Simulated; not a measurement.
**CaV2O6 (C2/m): V_Ca, q = +1**

Aim: the structure, spin and electronic states of V_Ca in CaV2O6 (C2/m) with charge +1. The model is a cell of 36 host atoms with 1 Ca taken out.

Main program and level: unnamed code; plane-wave PAW DFT, PBEsol; relaxation and single points of a defect supercell at fixed charge in a uniform background.

## Step 1: The structure

The cell holds 35 atoms: 3 Ca, 8 V and 24 O. Its edges and angles: a = 8.027 Å, b = 11.336 Å, c = 11.018 Å, α = 42.1°, β = 91.6°, γ = 66.9°. It derives from CaV2O6 (space group C2/m). Nearest the centre at fractional (0.500, 0.500, 0.500): O34 at 2.31 Å, O25 at 2.31 Å, O28 at 2.34 Å, O31 at 2.34 Å, O23 at 2.34 Å, O20 at 2.34 Å, O13 at 3.37 Å, O18 at 3.37 Å. The cell carries charge +1.

Screening for the image-charge correction: ε∞ = principal values (3.38, 3.74, 4.53), ε0 = principal values (7.44, 9.29, 17.15), computed on the host (DFPT, PBEsol).

The cell's shortest repeat is 7.2 Å.

The run is spin-polarised, with the moment locked to 3 μB.

## Step 2: Relaxation, PBEsol

Random displacements of about 0.05 Å break the site symmetry at the start, so that the relaxation can reach a distorted minimum if there is one. Forces are taken at one point at (¼, ¼, ¼). The cell holds 1 electron fewer than the neutral one, with a uniform background that keeps it neutral on the whole. The moment is locked at 3 μB to get this spin state; other moments, where tried, are runs of their own.

The input, qp1_M3.relax/input.yaml:

```yaml
crystal:
  lattice:
    - [-1.64344355, 3.6165548, 6.97519453]
    - [8.76195196, 0.0, 7.19285333]
    - [10.40539551, 3.6165548, 0.2176588]
  atoms:
    - { symbol: Ca, position: [0.0, 0.0, 0.0] }
    - { symbol: Ca, position: [0.0, 0.0, 0.5] }
    - { symbol: Ca, position: [0.5, 0.5, 0.0] }
    - { symbol: Ca, position: [0.5, 0.5, 0.5] }
    - { symbol: V, position: [0.21464272, 0.46012428, 0.28535728] }
    - { symbol: V, position: [0.21464272, 0.46012428, 0.78535728] }
    - { symbol: V, position: [0.71464272, 0.96012428, 0.28535728] }
    - { symbol: V, position: [0.71464272, 0.96012428, 0.78535728] }
    - { symbol: V, position: [0.28535728, 0.03987572, 0.21464272] }
    - { symbol: V, position: [0.28535728, 0.03987572, 0.71464272] }
    - { symbol: V, position: [0.78535728, 0.53987572, 0.21464272] }
    - { symbol: V, position: [0.78535728, 0.53987572, 0.71464272] }
    - { symbol: O, position: [0.42206347, 0.18158981, 0.07793653] }
    - { symbol: O, position: [0.42206347, 0.18158981, 0.57793653] }
    - { symbol: O, position: [0.92206347, 0.68158981, 0.07793653] }
    - { symbol: O, position: [0.92206347, 0.68158981, 0.57793653] }
    - { symbol: O, position: [0.07793653, 0.31841019, 0.42206347] }
    - { symbol: O, position: [0.07793653, 0.31841019, 0.92206347] }
    - { symbol: O, position: [0.57793653, 0.81841019, 0.42206347] }
    - { symbol: O, position: [0.57793653, 0.81841019, 0.92206347] }
    - { symbol: O, position: [0.24649445, 0.61793279, 0.25350555] }
    - { symbol: O, position: [0.24649445, 0.61793279, 0.75350555] }
    - { symbol: O, position: [0.74649445, 0.11793279, 0.25350555] }
    - { symbol: O, position: [0.74649445, 0.11793279, 0.75350555] }
    - { symbol: O, position: [0.32032473, 0.42870279, 0.17967527] }
    - { symbol: O, position: [0.32032473, 0.42870279, 0.67967527] }
    - { symbol: O, position: [0.82032473, 0.92870279, 0.17967527] }
    - { symbol: O, position: [0.82032473, 0.92870279, 0.67967527] }
    - { symbol: O, position: [0.25350555, 0.88206721, 0.24649445] }
    - { symbol: O, position: [0.25350555, 0.88206721, 0.74649445] }
    - { symbol: O, position: [0.75350555, 0.38206721, 0.24649445] }
    - { symbol: O, position: [0.75350555, 0.38206721, 0.74649445] }
    - { symbol: O, position: [0.17967527, 0.07129721, 0.32032473] }
    - { symbol: O, position: [0.17967527, 0.07129721, 0.82032473] }
    - { symbol: O, position: [0.67967527, 0.57129721, 0.32032473] }
    - { symbol: O, position: [0.67967527, 0.57129721, 0.82032473] }
  supercell: [1, 1, 1]
  defects: [{ vacancy: 3 }]
total_charge: 1
basis:
  ecutwfc: 420
  xc_grid: 2
hamiltonian:
  xc: pbesol
kpoints:
  mp_grid: { grid: [1, 1, 1], shift: [0.25, 0.25, 0.25] }
magnetization:
  spin_polarized: true
  initial_magnetization: 3
  spin_locking: { lock_magnetization: hard }
scf:
  occupations: { method: fixed }
  max_iter: 60
output:
  forces: true
  charged_corrections:
    epsilon: [[3.38, 0.0, 0.03], [0.0, 4.53, 0.0], [0.03, 0.0, 3.74]]
    static_epsilon: [[7.76, 0.0, 0.7], [0.0, 17.15, 0.0], [0.7, 0.0, 8.97]]
relax:
  f_tol: 0.02
  max_steps: 80
  random_displacement: { amplitude: 0.05, seed: 5085 }
checkpoint:
  write: "../qp1_M3.relax.run"
  compress: false
  write_wavefunctions: true
  write_every: 100000
```

Run with:

```
dft run input.yaml --threads 2 --pin off --max-ram 3768MiB --backend cpu --events-out ev --progress --plain --runs-dir out
```

Numbers of over 12 decimals in the logs are rounded to 6 here.

Log:

```text
[... repeated set-up lines and file paths are left out, and long positions are rounded to six places ...]
Engine: dft, aarch64-unknown-linux-gnu
Pseudopotentials: kind: paw
Pseudopotential: Ca, paw, valence charge 10, recommended cutoff 420 eV (normal), Ca.paw
Pseudopotential: V, paw, valence charge 13, recommended cutoff 420 eV (normal), V.paw
Pseudopotential: O, paw, valence charge 6, recommended cutoff 420 eV (normal), O.paw
Functional definition: PBEsol
  exchange = pbesol_x
  correlation = pbesol_c
Crystal: 35 atoms, lattice volume = 527.564 Å³
Basis set: ecut = 420 eV, 10307 PW (Γ), exchange–correlation on 108×160×150 points (8 copies of the dense FFT grid, shifted against one another)
Bands: 175, of which v1, the nominal top of the filled ones, is band 139 counted from 1 (138 counted from 0)
Symmetry: 1 space group operations
k-points: 1
Non-local potential: Ca, projectors of the file, l = 0: 3, l = 1: 2, l = 2: 2
Non-local potential: V, projectors of the file, l = 0: 3, l = 1: 2, l = 2: 3, l = 3: 1
Non-local potential: O, projectors of the file, l = 0: 2, l = 1: 2, l = 2: 1
PAW form: soft (Blöchl's): semilocal exchange-correlation on the pseudo side does not see the compensation charge
PAW frozen core: Ca, regenerated for the run's functional, and the local potential with it (the file was generated under x = pbe(κ = 0.804, μ = 0.219515), c = pbe(β = 0.066725))
PAW frozen core: V, regenerated for the run's functional, and the local potential with it (the file was generated under x = pbe(κ = 0.804, μ = 0.219515), c = pbe(β = 0.066725))
PAW frozen core: O, regenerated for the run's functional, and the local potential with it (the file was generated under x = pbe(κ = 0.804, μ = 0.219515), c = pbe(β = 0.066725))
PAW one-centre angular grid: Ca, 110 points (default); XC on 64 Gauss nodes
PAW one-centre angular grid: V, 590 points (default); XC on 64 Gauss nodes
PAW one-centre angular grid: O, 110 points (default); XC on 64 Gauss nodes
Initial density: superposition of atomic densities (chi_scale 0.1, normalization cell, long waves kept (reshape's long-wave potential 0.56 eV rms))
Starting moments: Σ|m| = 3 μB on 35 of 35 sites
Initial wavefunctions: pseudopotential atomic-orbital guess
Functional: x = pbesol(κ = 0.804, μ = 0.123457), c = pbesol(β = 0.046)
SCF iter   1: F=—  HF=-41968.374828 eV  |F-HF|=—  |Δ(HF+E_count)|=         —  Δρ=7.29e-2 (↑6.14e-2 ↓7.29e-2)  dr2=1.72e2  dr2_m=8.45e-1  M=3.000 μB ∫|m|=3.135 μB  β_m=0.30  ethr=3.10e-3  ⟨swp⟩=6.0  Hψ=1020  notcnv=0  defer=62
preconditioner: auto → Resta (q_TF=auto, 2.451 Å⁻¹)  ε∞=5.5  [insulator: Δε(μ)=0.082 eV  Ē_g=10.977 eV  n_scr=124 (ndim 8)  ℏωp=23.3 eV  f_vac=0.090  ε∞_Penn≈5.5]
spin=Collinear: Resta preconditioning applied to the charge; magnetization (m = ρ↑ − ρ↓) channel mixes plain (no charge-response kernel on spin).
SCF iter   2: F=—  HF=-41959.428747 eV  |F-HF|=—  |Δ(HF+E_count)|=    8.95e0  Δρ=5.39e-2 (↑4.83e-2 ↓5.39e-2)  dr2=5.93e1  dr2_m=8.90e-1  M=3.000 μB ∫|m|=3.174 μB  β_m=0.26  ethr=3.10e-3  ⟨swp⟩=3.0  Hψ=733  notcnv=0  defer=65
SCF iter   3: F=—  HF=-41952.471039 eV  |F-HF|=—  |Δ(HF+E_count)|=    6.96e0  Δρ=2.79e-2 (↑2.16e-2 ↓2.79e-2)  dr2=1.45e1  dr2_m=5.64e-1  M=3.000 μB ∫|m|=3.251 μB  β_m=0.53  ethr=3.10e-3  ⟨swp⟩=2.5  Hψ=552  notcnv=0  defer=59
SCF iter   4: F=—  HF=-41951.995655 eV  |F-HF|=—  |Δ(HF+E_count)|=   4.75e-1  Δρ=4.68e-2 (↑1.81e-2 ↓4.68e-2)  dr2=3.03e1  dr2_m=1.47e0  M=3.000 μB ∫|m|=3.597 μB  β_m=0.45  ethr=3.10e-3  ⟨swp⟩=3.0  Hψ=575  notcnv=0  defer=65
SCF iter   5: F=—  HF=-41949.472745 eV  |F-HF|=—  |Δ(HF+E_count)|=    2.52e0  Δρ=2.75e-2 (↑1.34e-2 ↓2.75e-2)  dr2=9.90e0  dr2_m=4.95e-1  M=3.000 μB ∫|m|=3.851 μB  β_m=0.37  ethr=3.10e-3  ⟨swp⟩=2.0  Hψ=545  notcnv=0  defer=64
SCF iter   6: F=—  HF=-41949.140700 eV  |F-HF|=—  |Δ(HF+E_count)|=   3.32e-1  Δρ=3.17e-2 (↑7.47e-3 ↓3.17e-2)  dr2=1.13e1  dr2_m=9.41e-1  M=3.000 μB ∫|m|=3.841 μB  β_m=0.40  ethr=3.10e-3  ⟨swp⟩=2.0  Hψ=413  notcnv=0  defer=64
SCF iter   7: F=—  HF=-41948.573530 eV  |F-HF|=—  |Δ(HF+E_count)|=   5.67e-1  Δρ=1.15e-2 (↑4.46e-3 ↓1.15e-2)  dr2=1.72e0  dr2_m=1.29e-1  M=3.000 μB ∫|m|=3.971 μB  β_m=0.38  ethr=3.10e-3  ⟨swp⟩=2.5  Hψ=371  notcnv=0  defer=65
SCF iter   8: F=—  HF=-41948.688610 eV  |F-HF|=—  |Δ(HF+E_count)|=   1.15e-1  Δρ=1.53e-2 (↑3.49e-3 ↓1.53e-2)  dr2=2.58e0  dr2_m=2.23e-1  M=3.000 μB ∫|m|=4.042 μB  β_m=0.32  ethr=6.21e-4  ⟨swp⟩=2.0  Hψ=379  notcnv=0  defer=69
SCF iter   9: F=—  HF=-41948.578171 eV  |F-HF|=—  |Δ(HF+E_count)|=   1.10e-1  Δρ=8.62e-3 (↑2.46e-3 ↓8.62e-3)  dr2=9.16e-1  dr2_m=7.15e-2  M=3.000 μB ∫|m|=4.038 μB  β_m=0.40  ethr=6.21e-4  ⟨swp⟩=1.5  Hψ=292  notcnv=0  defer=68
SCF iter  10: F=—  HF=-41948.583828 eV  |F-HF|=—  |Δ(HF+E_count)|=   5.66e-3  Δρ=1.01e-2 (↑2.11e-3 ↓1.01e-2)  dr2=1.08e0  dr2_m=1.11e-1  M=3.000 μB ∫|m|=4.052 μB  β_m=0.32  ethr=3.31e-4  ⟨swp⟩=2.0  Hψ=359  notcnv=0  defer=69
SCF iter  11: F=—  HF=-41948.584357 eV  |F-HF|=—  |Δ(HF+E_count)|=   5.29e-4  Δρ=5.75e-3 (↑1.99e-3 ↓5.75e-3)  dr2=3.62e-1  dr2_m=2.99e-2  M=3.000 μB ∫|m|=4.063 μB  β_m=0.28  ethr=3.31e-4  ⟨swp⟩=1.5  Hψ=292  notcnv=0  defer=64
SCF iter  12: F=—  HF=-41948.602691 eV  |F-HF|=—  |Δ(HF+E_count)|=   1.83e-2  Δρ=8.98e-3 (↑1.15e-3 ↓8.98e-3)  dr2=8.67e-1  dr2_m=9.74e-2  M=3.000 μB ∫|m|=4.083 μB  β_m=0.23  ethr=1.31e-4  ⟨swp⟩=2.0  Hψ=336  notcnv=0  defer=66  recentre
SCF iter  13: F=—  HF=-41948.593887 eV  |F-HF|=—  |Δ(HF+E_count)|=   8.80e-3  Δρ=5.74e-3 (↑1.33e-3 ↓5.74e-3)  dr2=3.47e-1  dr2_m=3.49e-2  M=3.000 μB ∫|m|=4.078 μB  β_m=0.19  ethr=1.31e-4  ⟨swp⟩=1.5  Hψ=294  notcnv=0  defer=63
SCF iter  14: F=—  HF=-41948.602872 eV  |F-HF|=—  |Δ(HF+E_count)|=   8.98e-3  Δρ=2.29e-3 (↑7.39e-4 ↓2.29e-3)  dr2=5.80e-2  dr2_m=5.57e-3  M=3.000 μB ∫|m|=4.088 μB  β_m=0.19  ethr=1.25e-4  ⟨swp⟩=1.0  Hψ=292  notcnv=0  defer=59
SCF iter  15: F=—  HF=-41948.609647 eV  |F-HF|=—  |Δ(HF+E_count)|=   6.78e-3  Δρ=1.82e-3 (↑4.75e-4 ↓1.82e-3)  dr2=3.60e-2  dr2_m=4.01e-3  M=3.000 μB ∫|m|=4.094 μB  β_m=0.27  ethr=2.09e-5  ⟨swp⟩=1.5  Hψ=293  notcnv=0  defer=63
SCF iter  16: F=—  HF=-41948.616652 eV  |F-HF|=—  |Δ(HF+E_count)|=   7.00e-3  Δρ=6.22e-3 (↑3.68e-4 ↓6.22e-3)  dr2=4.24e-1  dr2_m=4.60e-2  M=3.000 μB ∫|m|=4.096 μB  β_m=0.22  ethr=1.30e-5  ⟨swp⟩=1.5  Hψ=293  notcnv=0  defer=66  recentre
SCF iter  17: F=—  HF=-41948.614976 eV  |F-HF|=—  |Δ(HF+E_count)|=   1.68e-3  Δρ=1.38e-3 (↑3.23e-4 ↓1.38e-3)  dr2=2.21e-2  dr2_m=2.17e-3  M=3.000 μB ∫|m|=4.091 μB  β_m=0.19  ethr=1.30e-5  ⟨swp⟩=1.0  Hψ=292  notcnv=0  defer=61
[...]
SCF iter  15: F=-41949.726682 eV  HF=-41949.726682 eV  |F-HF|=1.92e-8  |Δ(HF+E_count)|=   9.51e-9  Δρ=1.09e-6 (↑7.76e-7 ↓1.09e-6)  dr2=1.80e-8  dr2_m=1.12e-9  M=3.000 μB ∫|m|=4.055 μB  ethr=3.61e-11  ⟨swp⟩=2.5  Hψ=632  notcnv=0
SCF 9 converged in 15 iterations: F = -41949.726682 eV  dr2 = 1.80e-8
relax step   9: F+E_penalty+E_count = -41949.72668207 eV  Δ(F+E_penalty+E_count) = -6.093e-4 eV  max|allowed force component| = 1.375e-2 eV/Å  Δτ_max = 0.0107 Å  (15 SCF iters, accepted)
NSCF: frozen V_eff on 1 k-points
the band table was solved once a step of the walk had ended and its energy, with any forces and stress, was formed, with the checks that follow a solve (1559 applications of the Hamiltonian). They found nothing against the state; [...]
SCF converged after 15 iterations
Stability checked in part: among states of this total moment the steps that led to this state did not find it unstable. No probe was made; neither looks for a lower state of another moment (fixed_total_moment; see scf.lower_state_search)
Magnetization: 3.0000 μB (140.0000 up, 137.0000 down)
Absolute magnetization: 4.0561 μB (∫|ρ↑−ρ↓|, with the PAW one-centre terms)
Spin contamination: 0.0204 ħ² per cell (⟨S²⟩ above its minimum at these occupations)
Per-site moments (μB) at R_I (Å): [(-1.9525605644091525e-7, 0.950292), (-3.145970633643971e-5, 0.949985), (-0.000177816, 0.948181), [... 32 left out ...]
Free energy (F): -41949.726682 eV
Harris-Foulkes:  -41949.726682 eV  (|F-HF|=1.92e-8)
Internal energy: -41949.726682 eV  (E = F + TS)
E sigma→0 (E₀):  -41949.726682 eV
Fermi energy:    2.736849 (↑ 2.520200, ↓ 2.736849) eV
--- Per-component energies (eV) ---
  E_band       = -3655.941839
  E_kinetic    = 7679.325071
  E_local      = -30035.976579  (includes V_loc(G=0)·N_el)
  E_nonlocal   = 956.666228
  E_hartree    = 12183.422885
  E_xc         = -3168.106160
  E_vxc        = -4040.730116  (∫ρ·V_xc dr)
  E_paw        = -14825.892294  (= ΣΔE_a)
  E_vpaw       = -2582.134670  (= ΣTr[D̂ρ^β])
  E_aug_tail   = 0.059727  (compensation charges beyond the density's cutoff)
  E_ewald      = -14741.626286
  E_core_change = 2.400726  (= ΣΔE_core)
  E_smearing   = -0.000000  (= −TS)
  E_closure    = -0.000000  (closes the sum)
  E_deformation_potential = 12.592523  (in the stress; not in F)
  Σ components = -41949.726682   (vs F -41949.726682, Δ=0.00e0)
--- Forces (eV/Å), atoms counted from 1 ---
  atom   1  Ca    -0.00123163    -0.00285588    -0.00030165
  atom   2  Ca     0.00285828     0.00514976     0.00098989
  atom   3  Ca    -0.00175817    -0.00234653     0.00000700
  atom   4  V     -0.00541698     0.00010409     0.00873598
  atom   5  V      0.00582927     0.00074374     0.00148680
  atom   6  V     -0.00908036     0.00020882     0.00507048
  atom   7  V     -0.00878595    -0.00030505    -0.00266639
  atom   8  V      0.00346477     0.00059082    -0.00347857
  atom   9  V     -0.00107829    -0.00029128    -0.00261338
  atom  10  V      0.00544036    -0.00117847    -0.00599546
  atom  11  V      0.00906736    -0.00217362     0.00619404
  atom  12  O      0.00519773    -0.00087110    -0.00326371
  atom  13  O     -0.00209439    -0.01224124     0.00304537
  atom  14  O      0.00008249     0.00973768     0.00489707
  atom  15  O      0.00465959    -0.00064021    -0.00139390
  atom  16  O     -0.00337585    -0.00617461    -0.00266739
  atom  17  O     -0.00261691     0.00257494    -0.00917959
  atom  18  O     -0.00099312    -0.00143258    -0.00807350
  atom  19  O      0.00214409     0.01060634    -0.00097253
  atom  20  O     -0.00470899     0.00043669    -0.00998783
  atom  21  O     -0.00519888    -0.00001384    -0.00364435
  atom  22  O     -0.00128032    -0.00020481     0.00499802
  atom  23  O      0.00780643     0.00291584     0.00783455
  atom  24  O      0.01375178     0.00079234    -0.00611325
  atom  25  O     -0.00369050     0.00087441     0.00408373
  atom  26  O      0.00937228     0.00096106    -0.00048302
  atom  27  O     -0.00539862    -0.00253939    -0.00477165
  atom  28  O      0.00383055     0.00071403     0.00960255
  atom  29  O      0.00387679    -0.00095809     0.00108358
  atom  30  O      0.00444734    -0.00053981     0.00672013
  atom  31  O     -0.00246498     0.00082964    -0.00446055
  atom  32  O     -0.01235743    -0.00020687     0.00102537
  atom  33  O      0.00077697    -0.00194963    -0.00046197
  atom  34  O     -0.00685248     0.00112927     0.00139750
  atom  35  O     -0.00405662    -0.00142778     0.00329915
  max |Σ_I F_I| component: 1.66e-4 eV/Å
--- Charged-cell corrections in eV (Makov–Payne, q = +1.000 e, ε = [[7.760, 0.000, 0.700], [0.000, 17.150, 0.000], [0.700, 0.000, 8.970]]) ---
  F (periodic)     = -41949.726682  (uncorrected; the corrections below are reported, never added to it)
  E_corr1          = +0.204120  (monopole, q²α_M/2ε̄L, of the cell on which ε is isotropic)
  F Makov-Payne    = -41949.522562  (F + E_corr1; no measured alignment; for a localised charge, not one spread in a band: unchecked)
  no potential alignment in this run, which stands beside a crystal: run the host's input off dft write-host-input, and read the two finished runs by dft place-levels (neither reads a slab, a wire or a sheet, whose cell leaves a vacuum)
--- Band table (eV) ---
  k-point 0 ↑: bands = ["-60.6465", "-60.6443", "-60.5283", "-60.5268", [... 167 left out ...] "8.6308", "8.6447", "8.7134", "8.7724"]
  k-point 0 ↓: bands = ["-60.6756", "-60.6719", "-60.6052", "-60.6039", [... 167 left out ...] "8.6622", "8.6787", "8.7352", "8.7980"]
--- Relaxed structure (9 steps of the walk, 8 accepted, 0 SCFs on fresh bases) ---
  F+E_penalty+E_count = -41949.72668207 eV   max|allowed force component| = 1.375e-2 eV/Å
  atoms:
    - { symbol: Ca, position: [0.000970, -0.001145, 0.001583] }
    - { symbol: Ca, position: [0.000433, -0.000798, 0.499126] }
    - { symbol: Ca, position: [0.499973, 0.499663, -1.9608547701333023e-5] }
    - { symbol: V, position: [0.218112, 0.444349, 0.287241] }
    - { symbol: V, position: [0.221061, 0.465234, 0.777886] }
    - { symbol: V, position: [0.718123, 0.962619, 0.280402] }
    - { symbol: V, position: [0.714097, 0.949685, 0.782922] }
    - { symbol: V, position: [0.285758, 0.050776, 0.217677] }
    - { symbol: V, position: [0.281870, 0.036133, 0.719577] }
    - { symbol: V, position: [0.779250, 0.533762, 0.221782] }
    - { symbol: V, position: [0.781730, 0.555721, 0.712725] }
    - { symbol: O, position: [0.425781, 0.186276, 0.071081] }
    - { symbol: O, position: [0.423036, 0.173558, 0.578039] }
    - { symbol: O, position: [0.925579, 0.662290, 0.075000] }
    - { symbol: O, position: [0.926706, 0.686553, 0.572969] }
    - { symbol: O, position: [0.073153, 0.313641, 0.427480] }
    - { symbol: O, position: [0.074199, 0.337639, 0.925048] }
    - { symbol: O, position: [0.577124, 0.825808, 0.422185] }
    - { symbol: O, position: [0.574417, 0.812469, 0.928309] }
    - { symbol: O, position: [0.223132, 0.626334, 0.225181] }
    - { symbol: O, position: [0.261468, 0.624112, 0.739833] }
    - { symbol: O, position: [0.755565, 0.120616, 0.243238] }
    - { symbol: O, position: [0.776590, 0.075548, 0.775707] }
    - { symbol: O, position: [0.328170, 0.406838, 0.185179] }
    - { symbol: O, position: [0.319320, 0.429858, 0.674754] }
    - { symbol: O, position: [0.820294, 0.923238, 0.178939] }
    - { symbol: O, position: [0.816748, 0.919935, 0.673269] }
    - { symbol: O, position: [0.220619, 0.925216, 0.226481] }
    - { symbol: O, position: [0.243873, 0.879443, 0.754906] }
    - { symbol: O, position: [0.740577, 0.373899, 0.260243] }
    - { symbol: O, position: [0.778519, 0.372337, 0.775960] }
    - { symbol: O, position: [0.184799, 0.083366, 0.326099] }
    - { symbol: O, position: [0.180524, 0.072961, 0.823026] }
    - { symbol: O, position: [0.678852, 0.569712, 0.323887] }
    - { symbol: O, position: [0.671670, 0.593132, 0.814749] }
```

It took 4.1 min on 2 threads of Arm Neoverse V2, shared host; peak memory 1.4 GiB; 8 min of CPU time.

Relaxation path:

```tsv
step	energy less that of the first step (eV)	largest force component (eV/Å)
1	0.0000	3.9325
2	-0.6956	1.9639
3	-0.9749	0.5690
4	-1.0760	0.2328
5	-1.1033	0.0902
6	-1.1058	0.0459
7	-1.1069	0.0217
8	-1.1062	0.0847
9	-1.1075	0.0137
```

Relaxation step 8 was tried and not accepted.

The atoms that moved most (Å, from the sites as typed, ahead of the random displacement, the mean shift of all atoms taken out):

```tsv
atom	dx	dy	dz	length
O28	0.226	-0.192	0.078	0.306
O31	0.182	0.197	0.112	0.290
O20	-0.181	-0.187	-0.107	0.282
O23	-0.188	0.189	-0.089	0.281
O17	0.207	-0.003	0.114	0.237
O14	-0.204	0.002	-0.113	0.233
O32	0.159	0.039	0.125	0.206
O35	0.148	-0.050	0.101	0.186
```

The relaxed structure:

```xyz
35
Lattice="-1.6434 3.6166 6.9752 8.7620 0.0000 7.1929 10.4054 3.6166 0.2177" Properties=species:S:1:pos:R:3 pbc="T T T"
Ca    0.0048    0.0092   -0.0011
Ca    5.1859    1.8067    0.1059
Ca    3.5561    1.8081    7.0814
V     6.5238    1.8276    4.7800
V    11.8073    3.6127    5.0576
V    10.1719    3.6112   11.9941
V    15.2941    5.4141   11.9823
V     2.2403    1.8207    2.4058
V     7.3408    3.6218    2.3826
V     5.7039    3.6203    9.3230
V    11.0006    5.4048    9.6051
O     1.6720    1.7969    4.3252
O     6.8402    3.6204    4.3250
O     5.0622    3.6186   11.2362
O    10.4545    5.4237   11.5269
O     7.0760    1.8106    2.8593
O    12.4619    3.6138    3.1475
O    10.6802    3.6141   10.0574
O    15.8342    5.4347   10.0527
O     7.4643    1.6213    6.1105
O    12.7370    3.6213    6.4740
O     2.3461    3.6122    6.1907
O     7.4572    5.6140    6.1291
O     4.9522    1.8566    5.2557
O    10.2627    3.5951    5.4661
O     8.6032    3.6138   12.4014
O    13.7238    5.3887   12.4605
O    10.1007    1.6170    8.2431
O    15.1599    3.6121    8.1911
O     4.7669    3.6195    7.9117
O    10.0571    5.6219    8.2774
O     3.8199    1.8477    1.9596
O     8.9065    3.6294    1.9631
O     7.2463    3.6265    8.9035
O    12.5709    5.3757    9.1287
```

The largest force component ends at 0.0137 eV/Å, within the tolerance of 0.02 eV/Å. The energy fell by 1.11 eV, counted from the randomly displaced start.

Neighbours of the ideal centre at the end:

```tsv
atom	distance (Å)
O34	2.286
O25	2.288
O23	2.612
O20	2.615
O31	2.622
O28	2.626
O18	3.447
O13	3.452
```

(Continued in part 2 of 2.)

[Logs are printed without paths, hosts, clocks, repeated set-up lines and the standing remarks that a program may print on its own settings, such as how far it seeks lower states.]

[Hosts, paths, dates, database ids (printed as entryN), source tags and the programs' standing remarks are cut or masked in the printed files.]

[A defect's name tells the site on which it was built; relaxed atoms can leave that site.]

[For some hosts the program warned that the k-mesh of the response run may be too coarse for force constants and the static dielectric constant; such warnings are not shown here.]
